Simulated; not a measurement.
# Calculated records

```xyz
2
Lattice="0.000 2.801 2.801 2.801 0.000 2.801 2.801 2.801 0.000" Properties=species:S:1:pos:R:3 pbc="T T T" subject="NaCl (Fm-3m): the cell at rest" method="DFT PBEsol, scalar-relativistic, plane waves, PAW; PAW set soft_1" program="unnamed code" settings_of_one_run="cutoff 420 eV, 8×8×8 k-mesh, fixed occupations, PAW set soft 1" cost="3 runs, 2 s in all on 4 threads of Arm Neoverse V2, shared host (the runs of this entry)" notes="The database entry behind the starting cell differs from later determinations by our own check (an axis about 0.4 % short against later determinations). The PAW files were made for PBE and serve the other functionals too." space_group_after_relaxation_within_0p01_a="Fm-3m" lattice_constant_a="5.602 Å" lattice_constant_b="5.602 Å" lattice_constant_c="5.602 Å" volume_per_atom="22.0 Å³" gap_on_the_k_mesh="5.01 eV"
Na    0.000    0.000    0.000
Cl    2.801    2.801    2.801
```

[Logs are printed without paths, hosts, clocks, repeated set-up lines and the standing remarks that a program may print on its own settings, such as how far it seeks lower states.]

[Hosts, paths, dates, database ids (printed as entryN), source tags and the programs' standing remarks are cut or masked in the printed files.]
